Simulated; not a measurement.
# How Bi2Te2Pb2S3 (Saddlebackite 9 layer) absorbs and reflects light, part 2 of 2

Wanted: where Bi2Te2Pb2S3 (Saddlebackite 9 layer) starts to absorb, how strongly, and its refractive index. The cell comes from an older database entry, whose edges can differ from later determinations, mostly by under a per cent.

DFT, PBE, plane-wave PAW, default files, scalar-relativistic, independent-particle optical response without local fields.

So far. Step 2 (Ground state and bands): There is a gap, 0.38 eV on the path, so no carriers' term is needed. The cell is left with a pressure of 1.0 GPa and forces up to 0.05 eV/Å, as it stands unrelaxed at this level.

## Step 3: Spectrum

With the density converged, the vertical transitions are summed over the zone.

This step: DFT, PBE, plane-wave PAW, default files, scalar-relativistic, independent-particle optical response without local fields.

input.yaml reads:

```yaml
crystal:
  lattice:
    - [4.25788, 0.0, 0.0]
    - [-2.12894, 3.6874322463, 0.0]
    - [0.0, 0.0, 16.9431]
  atoms:
    - { symbol: Bi, position: [0.0, 0.0, 0.80523] }
    - { symbol: Bi, position: [0.0, 0.0, 0.19477] }
    - { symbol: Pb, position: [0.6666666667, 0.3333333333, 0.39877] }
    - { symbol: Pb, position: [0.3333333333, 0.6666666667, 0.60123] }
    - { symbol: Te, position: [0.6666666667, 0.3333333333, 0.0894] }
    - { symbol: Te, position: [0.3333333333, 0.6666666667, 0.9106] }
    - { symbol: S, position: [0.0, 0.0, 0.5] }
    - { symbol: S, position: [0.6666666667, 0.3333333333, 0.70183] }
    - { symbol: S, position: [0.3333333333, 0.6666666667, 0.29817] }
kpoints:
  mp_grid: { grid: [6, 6, 2] }
scf:
  occupations: { method: fixed }
hamiltonian:
  xc: pbe
  pseudopotentials: { kind: paw }
output:
  optics:
    e_range: [0, 14]
    de: 0.05
    sigma: 0.1
    nscf_kmesh: { grid: [6, 6, 2] }
    bands: { spectra_wanted_up_to: 14 }
```

Command:

```console
> dft run input.yaml --threads 4 --pin off --max-ram 8192MiB --backend cpu --events-out ev --progress --plain --runs-dir out
```

Numbers of over 12 decimals in the logs are rounded to 6 here.

The program printed:

```text
[...]
Crystal: 9 atoms, lattice volume = 266.018 Å³
Basis set: ecut = 420 eV, 5175 PW (Γ)
Bands: 65, of which v1, the nominal top of the filled ones, is band 54 counted from 1 (53 counted from 0)
Symmetry: 12 space group operations
[...]
k-points: 14 of 72
[...]
SCF iter   1: F=—  HF=-65275.659673 eV  |F-HF|=—  |Δ(HF+E_count)|=         —  Δρ=1.07e-3  dr2=6.12e-3  ethr=1.77e-3  ⟨swp⟩=5.1  Hψ=3115  notcnv=0  defer=117
[...]
SCF iter  12: F=-65275.656056 eV  HF=-65275.656056 eV  |F-HF|=0.00e0  |Δ(HF+E_count)|=  7.28e-12  Δρ=1.89e-8  dr2=2.88e-12  ethr=1.00e-12  ⟨swp⟩=11.4  Hψ=3720  notcnv=0
SCF 1 converged in 12 iterations: F = -65275.656056 eV  dr2 = 2.88e-12
[...]
NSCF: frozen V_eff on 14 k-points
output.optics: what the bands over the 139 summed would add to eps1, eps2 and the energy-loss function is held between a lower and an upper bound (8 Lanczos steps). eps1, eps2 and their loss function (loss_summed_bands) are given on every row as the summed bands alone make them. Along an axis, on a row where the two bounds hold the loss function to about 1 % of the greater of itself and 0.5 % of |1/eps|, its cell (loss_completed) is given, with the completed eps1 and eps2 that it is formed of (a cell that is left empty reads nan in the table and null in the record). The two bounds hold it so along every axis on all 281 rows up to 14.000 eV. [rest of the remark cut]
SCF converged after 12 iterations
Free energy (F): -65275.656056 eV
[...]
Internal energy: -65275.656056 eV  (E = F + TS)
E sigma→0 (E₀):  -65275.656056 eV
Fermi energy:    8.308421 eV
[...]
--- Band table (eV; the first three rows and the last of 14) ---
  k-point 0: bands = [... 50 lower, 7.4515, 7.4900, 7.4900, 8.3084, 8.6890, 9.5977, 9.7853, 9.7853, ... 7 higher]
  k-point 1: bands = [... 50 lower, 7.4781, 7.4781, 7.7268, 7.9900, 9.0667, 9.3259, 9.9196, 9.9196, ... 7 higher]
  k-point 2: bands = [... 50 lower, 7.3181, 7.3688, 7.4101, 7.9640, 9.4460, 9.8328, 10.1977, 10.4181, ... 7 higher]
  k-point 13: bands = [... 50 lower, 7.0392, 7.0458, 7.1604, 7.1604, 10.2756, 10.2756, 10.6729, 10.9986, ... 7 higher]
```

Wall time 87 s (4 threads of Intel Xeon 6975P-C (Granite Rapids), shared host); peak memory 2.4 GiB.

This step gave:

- electronic dielectric constant ε∞, mean over x, y and z (by symmetry where fewer were run): 20.41
- absorption onset, first axis (α over 10⁴ cm⁻¹, or the direct gap if that lies higher): 0.9173 eV
- main peak of Im epsilon, first axis: 2.390 eV
- photocurrent from vertical transitions in a film 500 nm thick on a perfect mirror (two passes), AM1.5G, no front reflection, all carriers collected: 53.74 mA/cm²
- least direct gap on the mesh: 0.3806 eV
- bands summed: 139
- spectra valid up to: 21.12 eV
- program's estimate of the k-sum error in Im epsilon: 0.12 %
- electrons in the f-sum: 68.93

Table of Im ε by photon energy; read off at these points:

```
photon energy (eV)  E ∥ x or y  E ∥ z
              0.00           0      0
              0.50      0.0760  0.823
              1.00        1.51   1.26
              1.50        9.09   8.88
              2.00        29.6   12.0
              2.40        47.7   37.5
              2.50        45.4   47.1
              2.60        41.9   52.4
              3.00        22.8   31.4
              3.50        15.4   16.7
              4.00        8.57   9.05
              4.50        4.87   5.07
              5.00        3.45   3.33
              5.50        2.88   2.46
              6.00        2.28   2.40
              6.50        2.41   2.86
              7.00        3.27   3.27
              7.50        5.00   4.34
              8.00        3.68   4.24
              8.50        3.04   3.75
              9.00        2.34   2.41
              9.50        2.14   2.11
             10.00        1.69   1.86
             10.50        1.67   1.73
             11.00        1.58   1.48
             11.50        1.31   1.28
             12.00        1.16   1.03
             12.50        1.10  0.947
             13.00       0.804  0.844
             13.50       0.736  0.685
             14.00       0.617  0.657
```

Table of Re ε by photon energy:

```
photon energy (eV)  E ∥ x or y   E ∥ z
               0.0        20.9    19.4
               0.5        22.1    20.4
               1.0        26.1    23.1
               1.5        33.6    25.3
               2.0        39.9    33.8
               2.5        2.33    26.8
               3.0       -10.5   -9.81
               3.5       -10.9   -13.2
               4.0       -9.05   -9.85
               4.5       -6.36   -6.98
               5.0       -4.19   -4.50
               5.5       -2.82   -2.57
               6.0       -1.38   -1.12
               6.5      -0.164  -0.171
               7.0       0.919   0.830
               7.5      -0.647  -0.243
               8.0       -1.59  -0.990
               8.5       -1.61   -1.94
               9.0       -1.39   -1.72
               9.5       -1.26   -1.37
              10.0       -1.04   -1.12
              10.5      -0.784   -1.01
              11.0      -0.832  -0.998
              11.5      -0.734  -0.830
              12.0      -0.748  -0.776
              12.5      -0.610  -0.604
              13.0      -0.520  -0.495
              13.5      -0.392  -0.407
              14.0      -0.319  -0.295
```

The reflectivity at normal incidence by photon energy; read off at these points:

```
photon energy (eV)  E ∥ x or y (%)  E ∥ z (%)
             0.000            41.1       39.7
             0.250            41.3       40.1
             0.500            42.1       40.7
             0.750            43.4       41.3
             1.000            45.3       43.0
             1.250            47.7       45.9
             1.500            50.7       46.3
             1.750            53.2       46.7
             2.000            58.2       51.5
             2.250            62.2       56.1
             2.500            65.2       62.5
             2.750            67.5       66.9
             3.000            65.7       66.6
             3.250            63.7       67.7
             3.500            66.5       69.4
             3.750            67.2       68.3
             3.900            67.6       69.4
             4.000            67.5       68.8
             4.150            67.7       69.0
             4.250            67.6       69.4
             4.500            66.4       68.3
             4.750            62.3       66.7
             5.000            60.6       63.3
             5.250            55.3       59.7
             5.500            52.8       52.8
             5.750            46.9       44.6
             6.000            39.1       35.2
             6.250            30.2       27.9
             6.500            23.4       25.0
             6.750            20.6       23.0
             7.000            19.9       20.3
             7.250            27.1       26.0
             7.500            34.2       30.2
             7.750            38.4       31.9
             8.000            39.0       34.7
             8.250            38.6       36.1
             8.500            39.8       41.9
             8.750            40.9       45.3
             8.800            40.8       45.4
             9.000            39.1       43.1
             9.250            37.6       40.3
             9.500            38.0       39.8
             9.750            38.5       38.3
            10.000            37.0       37.2
            10.250            34.2       37.1
            10.500            32.3       36.1
            10.750            32.4       37.4
            11.000            33.7       37.9
            11.250            35.2       37.8
            11.500            33.8       36.3
            11.750            33.0       38.2
            12.000            35.9       38.6
            12.250            33.8       36.4
            12.500            32.9       35.2
            12.750            38.6       35.6
            13.000            35.3       33.6
            13.250            33.3       35.2
            13.500            32.2       34.1
            13.750            31.8       30.9
            14.000            32.3       30.2
```

Table of refractive index n and extinction k by photon energy:

```
photon energy (eV)  n, E ∥ x or y  k, E ∥ x or y  n, E ∥ z  k, E ∥ z
               0.0           4.57              0      4.41         0
               0.5           4.70        0.00808      4.52    0.0910
               1.0           5.11          0.148      4.81     0.131
               1.5           5.85          0.777      5.10     0.870
               2.0           6.70           2.21      5.90      1.02
               2.5           4.89           4.64      6.36      3.70
               3.0           2.70           4.22      3.40      4.62
               3.5           2.00           3.86      2.02      4.15
               4.0           1.31           3.28      1.33      3.41
               4.5          0.909           2.68     0.908      2.79
               5.0          0.788           2.19     0.741      2.25
               5.5          0.778           1.85     0.703      1.75
               6.0          0.801           1.42     0.876      1.37
               6.5           1.06           1.14      1.16      1.23
               7.0           1.47           1.11      1.45      1.13
               7.5           1.48           1.69      1.43      1.52
               8.0           1.10           1.67      1.30      1.63
               8.5          0.956           1.59      1.07      1.76
               9.0          0.815           1.43     0.787      1.53
               9.5          0.783           1.37     0.757      1.39
              10.0          0.685           1.23     0.725      1.28
              10.5          0.728           1.15     0.704      1.23
              11.0          0.691           1.14     0.627      1.18
              11.5          0.620           1.06     0.591      1.09
              12.0          0.561           1.03     0.508      1.02
              12.5          0.571          0.967     0.509     0.930
              13.0          0.468          0.860     0.492     0.858
              13.5          0.470          0.783     0.442     0.776
              14.0          0.433          0.712     0.461     0.713
```

Loss function −Im 1/ε at q → 0 against energy loss; read off at these points:

```
energy loss (eV)  E ∥ x or y    E ∥ z
             0.0           0        0
             0.5      1.6e-4  0.00197
             1.0     0.00222  0.00235
             1.5     0.00751   0.0124
             2.0      0.0120  0.00934
             2.5      0.0220   0.0160
             3.0      0.0362   0.0290
             3.5      0.0433   0.0369
             4.0      0.0552   0.0506
             4.5      0.0760   0.0682
             5.0       0.117    0.106
             5.5       0.177    0.194
             6.0       0.321    0.342
             6.5       0.413    0.348
             7.0       0.283    0.287
             7.5       0.197    0.229
             8.0       0.229    0.224
             8.5       0.257    0.210
             9.0       0.315    0.275
             9.5       0.347    0.333
            10.0       0.429    0.395
            10.5       0.491    0.432
            11.0       0.495    0.465
            11.5       0.581    0.549
            12.0       0.610    0.619
            12.5       0.694    0.750
            13.0       0.877    0.882
            13.5        1.06     1.08
            14.0        1.28     1.27
```

Optical constants at common wavelengths, from n + ik = √ε:

```
wavelength (nm)  n xy   k xy  R (%) xy  1/α xy   n z    k z  R (%) z   1/α z
           1064  5.32  0.254      46.8  333 nm  5.06  0.280     45.0  301 nm
            800  5.89  0.889      51.2   72 nm  5.06  0.877     46.0   73 nm
            532  5.74  4.101      63.1   10 nm  6.39  2.413     57.7   18 nm
            405  2.62  4.091      64.9  7.9 nm  3.24  4.540     66.4  7.1 nm
            308  1.28  3.252      67.5  7.5 nm  1.31  3.378     68.7  7.3 nm
            248  0.79  2.193      60.6  9.0 nm  0.74  2.247     63.3  8.8 nm
            193  1.01  1.177      25.6   13 nm  1.12  1.215     24.9   13 nm
```

In reflection the computed colour is light grey: x = 0.299, y = 0.318, luminous reflectivity 60 %.

The f-sum over the summed bands holds 68.9 of the cell's 108 electrons outside the frozen cores, 66 of which lie in bands more than 12 eV below the Fermi level, whose transitions come at higher energies. Up to 14 eV the strength has a mean oscillator energy of 3.4 eV, well above the main peak, so higher transitions carry much of it.

## Step 4: Summary of results

```yaml
gap_on_the_path: 0.381 eV
least_direct_gap_on_the_path: 0.381 eV
electronic_dielectric_constant_eps_infinity_mean_over_x_y_and_z_by_symmetry_where_fewer_were_run_independent_particles: 20.4
absorption_onset_first_axis_alpha_over_1e4_cm_minus1_or_the_direct_gap_if_that_lies_higher: 0.917 eV
main_peak_of_im_epsilon_first_axis: 2.39 eV
photocurrent_from_vertical_transitions_in_a_film_500_nm_thick_on_a_perfect_mirror_two_passes_am1p5g_no_front_reflection_all_carriers_collected: 53.7 mA/cm²
```

What this shows: At this level (PBE, independent particles) Bi2Te2Pb2S3 has a mean ε∞ = 20.4 and n = 4.91 at 1550 nm (E ∥ x); absorption sets in near 0.9 eV, and Im ε peaks at 2.4 eV (E ∥ x). The gap on the path is direct, 0.38 eV. The absorption coefficient passes 10⁴ cm⁻¹ only at 0.92 eV, 0.54 eV above the least direct gap: the lowest transitions are weak or forbidden for this polarisation, or few states take part. Distinct maxima of Im ε, read by a parabola through the highest points, lie at 2.39 eV (48) and 7.37 eV (5.1) for E ∥ x or y. The static values by axis are 20.90 (xy), 19.44 (z). The f-sum over the summed bands holds 68.9 of the cell's 108 electrons outside the frozen cores, 66 of which lie in bands more than 12 eV below the Fermi level, whose transitions come at higher energies. Up to 14 eV the strength has a mean oscillator energy of 3.4 eV, well above the main peak, so higher transitions carry much of it. In reflection the computed colour is light grey: x = 0.299, y = 0.318, luminous reflectivity 60 %. Excitons and phonon-assisted transitions are missing, and so are local fields; PBE gaps are as a rule too small, which pulls the onset down and ε∞ up, while the missing spin-orbit coupling works the other way with such heavy atoms. In the base run ε includes the program's bounded estimate of what the bands above those summed add. Spin-orbit coupling is left out although heavy atoms are present.

[Logs are printed without paths, hosts, clocks, repeated set-up lines and the standing remarks that a program may print on its own settings, such as how far it seeks lower states.]

[Hosts, paths, dates, database ids (printed as entryN), source tags and the programs' standing remarks are cut or masked in the printed files.]
